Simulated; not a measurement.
**LiTaO3 (R3c): how ε∞ follows the gap**

The empty bands of LiTaO3 (R3c) are shifted up rigidly by Δ, and ε∞ along x is computed for each shift. x, y and z are the Cartesian axes of the input cell.

Cell: a, b, c = 5.474, 5.474, 5.474 Å (primitive vectors), 10 atoms.

Method: PBE, independent particles, k-mesh 6×6×6 with interpolation inside its cells, Gaussian parameter 0.1 eV.

Launch of the response step: `dft run input.yaml --threads 4 --pin off --max-ram 8192MiB --backend cpu --events-out ev --progress --plain --runs-dir out`. The series took 4.7 min in all, on 4 threads of Intel(R) Xeon(R) Processor @ 2.70GHz, on a shared host.

| Δ (eV) | ε∞ along x |
| --- | --- |
| 0.00 | 5.261 |
| 0.40 | 5.044 |
| 0.80 | 4.851 |
| 1.20 | 4.678 |
| 1.60 | 4.523 |
| 2.00 | ? |

With one effective transition at E₀ and fixed dipole strength, ε∞ − 1 = A/(E₀ + Δ), so 1/(ε∞ − 1) is linear in Δ.

Working, on the rows shown:

| x = Δ (eV) | y = 1/(ε∞ − 1) |
| --- | --- |
| 0 | 0.234687 |
| 0.4 | 0.24728 |
| 0.8 | 0.259673 |
| 1.2 | 0.271887 |
| 1.6 | 0.283849 |

Means: x̄ = 0.8, ȳ = 0.25948. Σ(x − x̄)(y − ȳ) = 0.04917, Σ(x − x̄)² = 1.6. Slope = 0.04917 / 1.6 = 0.03073; intercept = ȳ − slope · x̄ = 0.23489. Turned back into ε∞ along x, the line misses the rows shown by at most 0.0037.

**Question.** Fill in the last column of the withheld row.

**Answer.** At x = 2 the line gives y = 0.29635, that is 4.374. The run gave 4.381, so the extrapolation is off by 0.0067, 0.8 % of the range in the table.

Refitted with all rows, the slope is 0.03052 and the intercept 0.235. These give E₀ = intercept/slope = 7.7 eV, far above the least direct gap of 3.93 eV: most of the screening comes from transitions well over the edge. Over the first step ε∞ falls by 10 % per eV. Excitons are left out and so are local fields; PBE gaps are as a rule too small. Spin-orbit coupling is left out.
